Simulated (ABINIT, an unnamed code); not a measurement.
# Do two plane-wave codes agree on LiCNO (R3m)?, part 2 of 2

Wanted: a cross-check of GW on LiCNO (R3m) between programs and kinds of potentials.

ABINIT 10.8.3 and the unnamed code; PBEsol and many-body steps on it, plane waves. Known limits of the many-body steps: not at the basis limit.

So far. Step 3 (Screening, 4×4×4 mesh, 63 bands, screening to 141.5 eV): Local fields lower ε∞ by 22 %. Step 4 (ABINIT, norm-conserving, Godby-Needs plasmon pole): The gap on the mesh goes from 4.66 eV to 7.32 eV, a correction of +2.66 eV.

## (6) ABINIT, norm-conserving, contour deformation

This step: G0W0 on PBEsol, plane waves, norm-conserving pseudopotentials.

File run.abi:

```
acell 3*1.0 Angstrom
rprim 
  1.643988180588 0.949157018607 4.762053928800
  -1.643988180588 0.949157018607 4.762053928800
  0.000000000000 -1.898314037214 4.762053928800
ntypat 4
znucl 3 6 7 8
natom 4
typat 1 2 3 4
xred 
  0.005259000000 0.005259000000 0.005259000000
  0.497462000000 0.497462000000 0.497462000000
  0.413960000000 0.413960000000 0.413960000000
  0.583333333333 0.583333333333 0.583333333333
pp_dirpath "pseudos"
pseudos "Li.upf, C.upf, N.upf, O.upf"
ecut 37
ngkpt 4 4 4
nshiftk 1
shiftk 0 0 0
kptopt 1
chksymbreak 0
istwfk *1
occopt 1
irdwfk 1
optdriver 4
nband 63
gwcalctyp 2
ecutsigx 37
symsigma 1
nkptgw 2
kptgw 
  0.5000000000 0.5000000000 0.5000000000
  0.0000000000 0.0000000000 0.0000000000
bdgw 
  8 12
  8 12
ecuteps 5.2
irdscr 1
indata_prefix "in"
outdata_prefix "out"
tmpdata_prefix "tmp"
```

Command:

```
$ OMP_NUM_THREADS=1 mpirun -n 4 abinit run.abi > log
```

Numbers of over 12 decimals in the logs are rounded to 6 here.

What it wrote:

```text
.Version 10.8.3 of ABINIT. v10.8.2 released Aug 2026.

 Symmetries : space group R3 m (#160); Bravais hR (rhombohedral)
[... echo of the input left out ...]
== DATASET  1 ==================================================================
-   mpi_nproc: 4, omp_nthreads: 1 (-1 if OMP is not activated)

--- !DatasetInfo
iteration_state: {dtset: 1, }
dimensions: {natom: 4, nkpt: 13, mband: 63, nsppol: 1, nspinor: 1, nspden: 1, mpw: 3276, }
cutoff_energies: {ecut:  37.0, pawecutdg:  -1.0, }
electrons: {nelect:   1.80000000E+01, charge:   0.00000000E+00, occopt:   1.00000000E+00, tsmear:   1.00000000E-02, }

 SIGMA: Calculation of the GW corrections

 Based on a program developped by R.W. Godby, V. Olevano, G. Onida, and L. Reining.
 Incorporated in ABINIT by V. Olevano, G.-M. Rignanese, and M. Torrent.
.Using double precision arithmetic ; gwpc =  8

[... cell and pseudopotentials left out ...]
--------------------------------------------------------------------------------

 ==== K-mesh for the wavefunctions ====
 Number of points in the irreducible wedge :    13
[... list of points left out ...]
 Together with  6 symmetry operations and time-reversal symmetry
 yields    64 points in the full Brillouin Zone.

 ==== Q-mesh for screening function ====
 Number of points in the irreducible wedge :    13
[... list of points left out ...]
 Together with  6 symmetry operations and time-reversal symmetry
 yields    64 points in the full Brillouin Zone.

 vcoul_init : cutoff-mode = AUXILIARY_FUNCTION
 q-points for optical limit:   1
     1)      0.000010    0.000020    0.000030
 setmesh: FFT mesh size selected  =    54x   54x   54
          total number of points  =       157464

 Number of electrons calculated from density =   18.0000; Expected =   18.0000
[...]
number of omega for Sigma on real axis              0
 max omega for Sigma on real axis  [eV]           0.00
 zcut for avoiding poles [eV]                     0.10

 EPSILON^-1 parameters (SCR file):
 dimension of the eps^-1 matrix on file            159
 dimension of the eps^-1 matrix used               159
 number of plane-waves for wavefunctions          3259
 number of bands                                    63
 number of q-points in IBZ                          13
 number of frequencies                              24
 number of real frequencies                         16
 number of imag frequencies                          8

 matrix elements of self-energy operator (all in [eV])

 Perturbative Calculation

--- !SelfEnergy_ee
iteration_state: {dtset: 1, }
kpoint     : [   0.500,    0.500,    0.500, ]
spin       : 1
KS_gap     :    4.997
QP_gap     :    7.666
Delta_QP_KS:    2.669
data: !SigmaeeData |
     Band     E0 <VxcDFT>   SigX SigC(E0)      Z dSigC/dE  Sig(E)    E-E0       E
        8  -0.072 -17.881 -22.041   2.553   0.806  -0.241 -19.177  -1.295  -1.367
        8   0.000   0.000   0.000   0.000   0.000   0.000   0.000   0.000   0.000
        9  -0.072 -17.881 -22.041   2.553   0.806  -0.241 -19.177  -1.295  -1.367
[...]
--- !SelfEnergy_ee
iteration_state: {dtset: 1, }
kpoint     : [   0.000,    0.000,    0.000, ]
spin       : 1
KS_gap     :    4.820
QP_gap     :    7.531
Delta_QP_KS:    2.710
data: !SigmaeeData |
     Band     E0 <VxcDFT>   SigX SigC(E0)      Z dSigC/dE  Sig(E)    E-E0       E
[...]
12   7.799 -16.092  -9.352  -3.221   0.809  -0.236 -13.245   2.848  10.647
       12   0.000   0.000   0.000  -0.001   0.000   0.000  -0.001  -0.001  -0.001

== END DATASET(S) ==============================================================
================================================================================

 -outvars: echo values of variables after computation  --------
           etotal      0.0000000000E+00
            nband          63
             nkpt          13
          spgroup         160
 [... the other variables as echoed above ...]

 Calculation completed.
```

This step gave:

* G0W0 gap on the points computed: 7.338 eV
* starting gap on the mesh: 4.664 eV
* k of the valence top: 0.5, 0.5, 0.5
* k of the conduction bottom: 0, 0, 0
* Z at the valence top: 0.806
* Z at the conduction bottom: 0.861
* least direct G0W0 gap on the computed points: 7.531 eV

Against G0W0 in ABINIT (4×4×4 mesh, 63 bands, screening to 141.5 eV, Godby-Needs plasmon pole), the gap moves by +0.018 eV.

## (7) the unnamed code, norm-conserving, Godby-Needs plasmon pole

This step: unnamed code; G0W0 on PBEsol, plane waves, norm-conserving pseudopotentials.

Now the one-shot GW correction: screening in the RPA, then the self-energy of the levels asked for.

File input.yaml:

```yaml
crystal:
  lattice:
    - [1.6439881806, 0.9491570186, 4.7620539288]
    - [-1.6439881806, 0.9491570186, 4.7620539288]
    - [0.0, -1.8983140372, 4.7620539288]
  atoms:
    - { symbol: Li, position: [0.005259, 0.005259, 0.005259] }
    - { symbol: C, position: [0.497462, 0.497462, 0.497462] }
    - { symbol: "N", position: [0.41396, 0.41396, 0.41396] }
    - { symbol: O, position: [0.5833333333, 0.5833333333, 0.5833333333] }
kpoints:
  mp_grid: { grid: [4, 4, 4] }
hamiltonian:
  xc: pbesol
  pseudopotentials: { kind: nc, accuracy: standard }
scf:
  occupations: { method: fixed }
gw:
  n_empty_bands: 54
  ecut_chi: 141.5
  qp_bands: [v2, c2]
  qp_kpoints: [[0.5, 0.5, 0.5], [0.0, 0.0, 0.0]]
  screening: { model: godby_needs }
  pair_densities: pseudo
  plasmon_pole_fit_frequency: 23.594
basis:
  ecutwfc: 1006.82
```

Command:

```
$ dft run input.yaml --threads 4 --pin off --max-ram 7372MiB --backend cpu --events-out ev --progress --plain --runs-dir out
```

What it wrote:

```text
Warning: basis.ecutwfc = 1006.82 eV is below the records' recommended 1142.878222 eV, and the density's cutoff is lower with it unless basis.ecutrho_ratio is high enough to keep the records' density cutoff: compare with a run at a higher cutoff
Engine: dft, x86_64-unknown-linux-gnu
Pseudopotentials: kind: nc
Pseudopotential: Li, nc, valence charge 3, recommended cutoff 1006.821291 eV (normal), Li.nc.paw (PseudoDojo's, or run here from an input of PseudoDojo's; its table is named by hamiltonian.pseudopotentials.accuracy)
Pseudopotential: C, nc, valence charge 4, recommended cutoff 1115.666836 eV (normal), C.nc.paw (PseudoDojo's, or run here from an input of PseudoDojo's; its table is named by hamiltonian.pseudopotentials.accuracy)
Pseudopotential: N, nc, valence charge 5, recommended cutoff 1142.878222 eV (normal), N.nc.paw (PseudoDojo's, or run here from an input of PseudoDojo's; its table is named by hamiltonian.pseudopotentials.accuracy)
Pseudopotential: O, nc, valence charge 6, recommended cutoff 1142.878222 eV (normal), O.nc.paw (PseudoDojo's, or run here from an input of PseudoDojo's; its table is named by hamiltonian.pseudopotentials.accuracy)
Functional definition: PBEsol
  exchange = pbesol_x
  correlation = pbesol_c
Crystal: 4 atoms, lattice volume = 44.584 Å³
Basis set: ecut = 1006.82 eV, 3259 PW (Γ)
Bands: 13, of which v1, the nominal top of the filled ones, is band 9 counted from 1 (8 counted from 0)
Symmetry: 6 space group operations
Space group: R3m (ITA 160), of the structure as read, at distance tolerance 3.5e-5 Å
k-points: 13 of 64 (time reversal used)
Non-local potential: Li, projectors of the file, l = 0: 2, l = 1: 2
Non-local potential: C, projectors of the file, l = 0: 2, l = 1: 2
Non-local potential: N, projectors of the file, l = 0: 2, l = 1: 2
Non-local potential: O, projectors of the file, l = 0: 2, l = 1: 2, l = 2: 1
Initial density: superposition of atomic densities (chi_scale 0.1, normalization cell, long waves kept (reshape's long-wave potential 0.07 eV rms))
Initial wavefunctions: pseudopotential atomic-orbital guess
Functional: x = pbesol(κ = 0.804, μ = 0.123457), c = pbesol(β = 0.046)
SCF iter   1: F=—  HF=-1092.403416 eV  |F-HF|=—  |Δ(HF+E_count)|=         —  Δρ=1.31e-1  dr2=9.42e0  ethr=3.10e-3  ⟨swp⟩=4.8  Hψ=953  notcnv=0  defer=21
preconditioner: auto → none  [insulator: Δε(μ)=6.130 eV  Ē_g=15.950 eV  n_scr=8 (ndim 8)  ℏωp=22.2 eV  f_vac=0.000  ε∞_Penn≈2.9]
SCF iter   2: F=—  HF=-1091.316477 eV  |F-HF|=—  |Δ(HF+E_count)|=    1.09e0  Δρ=1.34e-1  dr2=8.72e0  ethr=3.10e-3  ⟨swp⟩=4.6  Hψ=599  notcnv=0  defer=20
SCF iter   3: F=—  HF=-1089.745619 eV  |F-HF|=—  |Δ(HF+E_count)|=    1.57e0  Δρ=3.32e-2  dr2=4.52e-1  ethr=3.10e-3  ⟨swp⟩=3.9  Hψ=465  notcnv=0  defer=20
SCF iter   4: F=—  HF=-1089.611005 eV  |F-HF|=—  |Δ(HF+E_count)|=   1.35e-1  Δρ=1.18e-2  dr2=3.48e-2  ethr=2.51e-3  ⟨swp⟩=2.7  Hψ=318  notcnv=0  defer=22
SCF iter   5: F=—  HF=-1089.606021 eV  |F-HF|=—  |Δ(HF+E_count)|=   4.98e-3  Δρ=4.33e-3  dr2=6.31e-3  ethr=1.94e-4  ⟨swp⟩=2.2  Hψ=352  notcnv=0  defer=23
SCF iter   6: F=—  HF=-1089.604799 eV  |F-HF|=—  |Δ(HF+E_count)|=   1.22e-3  Δρ=1.49e-3  dr2=4.26e-4  ethr=3.50e-5  ⟨swp⟩=2.0  Hψ=276  notcnv=0  defer=23
SCF iter   7: F=—  HF=-1089.604866 eV  |F-HF|=—  |Δ(HF+E_count)|=   6.68e-5  Δρ=3.38e-4  dr2=5.96e-5  ethr=2.37e-6  ⟨swp⟩=2.0  Hψ=290  notcnv=0  defer=23
SCF iter   8: F=—  HF=-1089.604857 eV  |F-HF|=—  |Δ(HF+E_count)|=   9.29e-6  Δρ=8.52e-5  dr2=2.87e-6  ethr=3.31e-7  ⟨swp⟩=2.2  Hψ=267  notcnv=0  defer=18
SCF iter   9: F=—  HF=-1089.604857 eV  |F-HF|=—  |Δ(HF+E_count)|=   2.26e-7  Δρ=1.96e-5  dr2=1.54e-7  ethr=1.59e-8  ⟨swp⟩=2.6  Hψ=276  notcnv=0  defer=18
SCF iter  10: F=-1089.604857 eV  HF=-1089.604857 eV  |F-HF|=8.59e-11  |Δ(HF+E_count)|=   1.20e-8  Δρ=1.91e-6  dr2=1.41e-9  ethr=5.56e-10  ⟨swp⟩=7.3  Hψ=854  notcnv=0
SCF 1 converged in 10 iterations: F = -1089.604857 eV  dr2 = 1.41e-9
NSCF: frozen V_eff on 13 k-points
G₀W₀ screening: q 1/13
[... further progress lines ...]
NSCF: frozen V_eff on 1 k-points
NSCF: frozen V_eff on 1 k-points
[...]
SCF converged after 10 iterations
Free energy (F): -1089.604857 eV
Harris-Foulkes:  -1089.604857 eV  (|F-HF|=8.59e-11)
Internal energy: -1089.604857 eV  (E = F + TS)
E sigma→0 (E₀):  -1089.604857 eV
Fermi energy:    1.598331 eV
--- Per-component energies (eV) ---
  E_band       = -173.006099
  E_kinetic    = 742.985414
  E_local      = -990.800858  (includes V_loc(G=0)·N_el)
  E_nonlocal   = -227.452840
  E_hartree    = 319.798783
  E_xc         = -295.165664
  E_vxc        = -337.334812  (∫ρ·V_xc dr)
  E_ewald      = -638.969691
  E_smearing   = -0.000000  (= −TS)
  E_closure    = 0.000000  (closes the sum)
  Σ components = -1089.604857   (vs F -1089.604857, Δ=0.00e0)
--- Band table (eV; the first three rows and the last of 13) ---
  k-point 0: bands = [... 5 lower, -2.2738, -1.6903, 1.4423, 1.4423, 6.2622, 9.4694, 9.4694, 10.9047]
  k-point 1: bands = [... 5 lower, -2.4325, -1.6567, 0.5690, 1.1445, 7.7791, 8.4898, 9.4094, 12.4207]
  k-point 2: bands = [... 5 lower, -2.5835, -1.6845, -0.0634, 0.8672, 7.2291, 9.3564, 9.3859, 13.0000]
  k-point 12: bands = [... 5 lower, -2.3289, -2.3289, 1.5983, 1.5983, 6.5946, 9.2797, 9.2797, 11.5503]
--- G₀W₀: ω_p = 23.5940 eV, 64 q-points, 54 empty bands' worth ---
  eigenvalues of the whole cell's RPA ε∞ on this k-mesh (on a slab, of 1 + 4πα/V) = 2.0732, 2.0732, 3.0602; static W/v taken at q = 0 is 0.447116
  GN-PPA: 595374/1854169 pairs with Re ω̃² < 0 across q-mesh
  bands read: the sum over 63 bands ends inside a degenerate multiplet in 1 slot, whose members it reads at an even weight; the widest, k=0: bands 63 to 64 (counted from 1) at 1/2 each
    ik  band        ε_KS         Σx   Σc(E_QP)       V_xc       Z   E_QP_lin       E_QP  E_QP is
     0     8      1.4423   -22.0113     2.9147   -17.6990  0.8132     0.0357     0.0447  root
     0     9      1.4423   -22.0113     2.9147   -17.6990  0.8132     0.0357     0.0447  root
     0    10      6.2622    -5.6079    -3.3399   -10.3349  0.8664     7.6574     7.6494  root
     0    11      9.4694    -9.3532    -3.8842   -16.0920  0.8187    12.3748    12.3240  root
    12     8      1.5983   -22.1287     2.8868   -17.8809  0.8133     0.2288     0.2372  root
    12     9      1.5983   -22.1287     2.8868   -17.8809  0.8133     0.2288     0.2372  root
    12    10      6.5946    -5.0446    -3.3171    -9.7464  0.8707     7.9872     7.9792  root
    12    11      9.2797    -9.3455    -3.8023   -15.9701  0.8203    12.1493    12.1020  root
```

It took 7.1 s on 4 threads; peak memory 0.54 GiB.

This step gave:

```yaml
g0w0_gap_on_the_points_computed: 7.412 eV
starting_gap_on_the_mesh: 4.664 eV
z_at_the_valence_top: 0.8133
z_at_the_conduction_bottom: 0.8664
k_of_the_valence_top: -0.5, -0.5, -0.5
k_of_the_conduction_bottom: 0, 0, 0
gap_by_the_linearised_equation: 7.429 eV
```

Against G0W0 in ABINIT (4×4×4 mesh, 63 bands, screening to 141.5 eV, Godby-Needs plasmon pole), the gap moves by +0.092 eV.

## (8) the unnamed code, PAW, contour deformation

This step: G0W0 on PBEsol, plane waves, PAW.

input.yaml, as its differences from that of step 7:

```diff
@@ -14,3 +14,2 @@
   xc: pbesol
-  pseudopotentials: { kind: nc, accuracy: standard }
 scf:
@@ -22,6 +21,2 @@
   qp_kpoints: [[0.5, 0.5, 0.5], [0.0, 0.0, 0.0]]
-  screening: { model: godby_needs }
-  pair_densities: pseudo
-  plasmon_pole_fit_frequency: 23.594
-basis:
-  ecutwfc: 1006.82
+  screening: { model: contour_deformation }
```

What it wrote:

```text
[...]
Crystal: 4 atoms, lattice volume = 44.584 Å³
Basis set: ecut = 420 eV, 885 PW (Γ)
Bands: 13, of which v1, the nominal top of the filled ones, is band 9 counted from 1 (8 counted from 0)
Symmetry: 6 space group operations
[...]
k-points: 13 of 64 (time reversal used)
[...]
SCF iter   1: F=—  HF=-1390.436242 eV  |F-HF|=—  |Δ(HF+E_count)|=         —  Δρ=8.64e-3  dr2=3.04e-2  ethr=1.77e-3  ⟨swp⟩=3.5  Hψ=803  notcnv=0  defer=16
[...]
SCF iter   7: F=-1390.428619 eV  HF=-1390.428619 eV  |F-HF|=1.27e-8  |Δ(HF+E_count)|=   2.75e-6  Δρ=6.82e-6  dr2=9.77e-9  ethr=5.56e-10  ⟨swp⟩=5.1  Hψ=696  notcnv=0
SCF 1 converged in 7 iterations: F = -1390.428619 eV  dr2 = 9.77e-9
[...]
NSCF: frozen V_eff on 13 k-points
G₀W₀ screening: q 1/13
[... further progress lines ...]
[...]
SCF converged after 7 iterations
Free energy (F): -1390.428619 eV
[...]
Internal energy: -1390.428619 eV  (E = F + TS)
E sigma→0 (E₀):  -1390.428619 eV
Fermi energy:    1.633713 eV
[...]
--- Band table (eV; the first three rows and the last of 13) ---
  k-point 0: bands = [... 5 lower, -2.2320, -1.6959, 1.4779, 1.4779, 6.2809, 9.4990, 9.4990, 10.9002]
  k-point 1: bands = [... 5 lower, -2.3909, -1.6646, 0.6004, 1.1788, 7.8048, 8.5087, 9.4396, 12.4249]
  k-point 2: bands = [... 5 lower, -2.5410, -1.6943, -0.0359, 0.9008, 7.2531, 9.3868, 9.4002, 13.0165]
  k-point 12: bands = [... 5 lower, -2.2876, -2.2876, 1.6337, 1.6337, 6.6160, 9.3104, 9.3104, 11.5412]
--- G₀W₀: contour deformation, 5 samples at zero and on the imaginary axis and 1 off it, 64 q-points, 54 empty bands' worth ---
[...]
0     8      1.4779   -22.7003     2.8590   -18.4776  0.8058     0.1008     0.1143  root
     0     9      1.4779   -22.7003     2.8590   -18.4776  0.8058     0.1008     0.1143  root
     0    10      6.2809    -6.2630    -3.3458   -11.0618  0.8621     7.7467     7.7339  root
     0    11      9.4990   -10.1861    -4.0276   -17.0393  0.8090    12.4046    12.3246  root
    12     8      1.6337   -22.8341     2.8292   -18.6769  0.8063     0.2934     0.3058  root
    12     9      1.6337   -22.8341     2.8292   -18.6769  0.8063     0.2934     0.3058  root
    12    10      6.6160    -5.4878    -3.3299   -10.2446  0.8658     8.0553     8.0429  root
    12    11      9.3104   -10.1671    -3.9413   -16.9051  0.8112    12.1822    12.1070  root
```

It took 4.2 s on 4 threads; peak memory 0.41 GiB; 14 s of CPU time.

This step gave:

```yaml
g0w0_gap_on_the_points_computed: 7.428 eV
starting_gap_on_the_mesh: 4.647 eV
z_at_the_valence_top: 0.8063
z_at_the_conduction_bottom: 0.8621
k_of_the_valence_top: -0.5, -0.5, -0.5
k_of_the_conduction_bottom: 0, 0, 0
gap_by_the_linearised_equation: 7.453 eV
```

Against G0W0 in ABINIT (4×4×4 mesh, 63 bands, screening to 141.5 eV, contour deformation), the gap moves by +0.090 eV.

## (9) the unnamed code, norm-conserving, contour deformation

This step: G0W0 on PBEsol, plane waves, norm-conserving pseudopotentials.

input.yaml, as its differences from that of step 8:

```diff
@@ -14,2 +14,3 @@
   xc: pbesol
+  pseudopotentials: { kind: nc, accuracy: standard }
 scf:
@@ -22 +23,4 @@
   screening: { model: contour_deformation }
+  pair_densities: pseudo
+basis:
+  ecutwfc: 1006.82
```

What it wrote:

```text
[...]
Crystal: 4 atoms, lattice volume = 44.584 Å³
Basis set: ecut = 1006.82 eV, 3259 PW (Γ)
Bands: 13, of which v1, the nominal top of the filled ones, is band 9 counted from 1 (8 counted from 0)
Symmetry: 6 space group operations
[...]
k-points: 13 of 64 (time reversal used)
[...]
0    10      6.2622    -5.6079    -3.3424   -10.3349  0.8617     7.6583     7.6468  root
     0    11      9.4694    -9.3532    -3.9746   -16.0920  0.8091    12.3098    12.2336  root
    12     8      1.5983   -22.1287     2.8696   -17.8809  0.8066     0.2065     0.2200  root
    12     9      1.5983   -22.1287     2.8696   -17.8809  0.8066     0.2065     0.2200  root
    12    10      6.5946    -5.0446    -3.3233    -9.7464  0.8657     7.9845     7.9730  root
    12    11      9.2797    -9.3455    -3.8884   -15.9701  0.8113    12.0871    12.0159  root
[key lines of the parts left out:]
SCF converged after 10 iterations
Free energy (F): -1089.604857 eV
Fermi energy:    1.598331 eV
```

The job ended after 7.8 s (4 threads; peak memory 0.54 GiB; 28 s of CPU time).

This step gave:

* G0W0 gap on the points computed: 7.427 eV
* starting gap on the mesh: 4.664 eV
* k of the valence top: -0.5, -0.5, -0.5
* k of the conduction bottom: 0, 0, 0
* gap by the linearised equation: 7.452 eV

Against G0W0 in ABINIT (4×4×4 mesh, 63 bands, screening to 141.5 eV, contour deformation), the gap moves by +0.089 eV.

## (10) The runs together

Times are wall times on the hardware named with each run, good to a factor of about two.

| run | mesh | bands | screening cutoff (eV) | DFT gap (eV) | gap on the mesh (eV) | direct (eV) | ε∞ used | time |
| --- | --- | --- | --- | --- | --- | --- | --- | --- |
| ABINIT, norm-conserving, Godby-Needs plasmon pole | 4×4×4 | 63 | 141.5 | 4.664 | 7.320 | 7.515 | 2.39 | - |
| ABINIT, norm-conserving, contour deformation | 4×4×4 | 63 | 141.5 | 4.664 | 7.338 | 7.531 | 2.39 | - |
| unnamed code, norm-conserving, Godby-Needs plasmon pole | 4×4×4 | 63 | 141.5 | 4.664 | 7.412 | - | 2.40 | 7.1 s |
| unnamed code, PAW, contour deformation | 4×4×4 | 63 | 141.5 | 4.647 | 7.428 | - | 2.41 | 4.2 s |
| unnamed code, norm-conserving, contour deformation | 4×4×4 | 63 | 141.5 | 4.664 | 7.427 | - | 2.40 | 7.8 s |

## (11) Summary of results

| Property | Result |
| --- | --- |
| ABINIT, norm-conserving, Godby-Needs plasmon pole | 7.320 eV |
| ABINIT, norm-conserving, contour deformation | 7.338 eV |
| unnamed code, norm-conserving, Godby-Needs plasmon pole | 7.412 eV |
| unnamed code, PAW, contour deformation | 7.428 eV |
| unnamed code, norm-conserving, contour deformation | 7.427 eV |
| known limits | not at the basis limit |

In words: unnamed code, norm-conserving, Godby-Needs plasmon pole lies +0.092 eV from ABINIT, norm-conserving, Godby-Needs plasmon pole; the starts differ by −0.0004 eV and the shifts by +0.093 eV. The unnamed code solves the quasiparticle equation for its root while ABINIT linearises it; linearised, the unnamed code gives 7.429 eV, +0.109 eV from ABINIT. The unnamed code, PAW, contour deformation lies +0.090 eV from ABINIT, norm-conserving, contour deformation; the starts differ by −0.017 eV and the shifts by +0.107 eV. The unnamed code solves the quasiparticle equation for its root while ABINIT linearises it; linearised, the unnamed code gives 7.453 eV, +0.115 eV from ABINIT. The unnamed code, norm-conserving, contour deformation lies +0.089 eV from ABINIT, norm-conserving, contour deformation; the starts differ by −0.0004 eV and the shifts by +0.089 eV. The unnamed code solves the quasiparticle equation for its root while ABINIT linearises it; linearised, the unnamed code gives 7.452 eV, +0.114 eV from ABINIT. Rows with PAW differ in potentials and in the treatment of core-valence exchange; only pairs with norm-conserving files and the same frequency model test the programs themselves. The unnamed code builds its density on the GW mesh itself and its time holds the whole chain; ABINIT read a density from a denser mesh. Bands and cutoff are finite, so the gap is not at the basis limit. The miss can reach some tenths of an eV and take either sign; the mesh is an error of its own. In the G0W0 runs levels were corrected at 2 k points alone, so a gap called «on the mesh» is the least over those, and an edge elsewhere would be missed.

[Paths, hosts, dates, memory and timing lines, banners, echoed tables and standing remarks are left out of the program output.]

[Logs are printed without paths, hosts, clocks, repeated set-up lines and the standing remarks that a program may print on its own settings, such as how far it seeks lower states.]

[Runs of the session that timed out or met a known fault of the program may be left out.]

[Hosts, paths, dates, database ids (printed as entryN), source tags and the programs' standing remarks are cut or masked in the printed files.]

[G0W0 gaps are taken among the corrected bands and points alone; a level outside them can change the order at an edge.]

[Where the unnamed code stands beside ABINIT at settings called matched, ABINIT's density can come from a denser mesh and the files from another edition; pairs whose starting gaps differed by over 0.03 eV were left out, so agreement reads better than it is.]
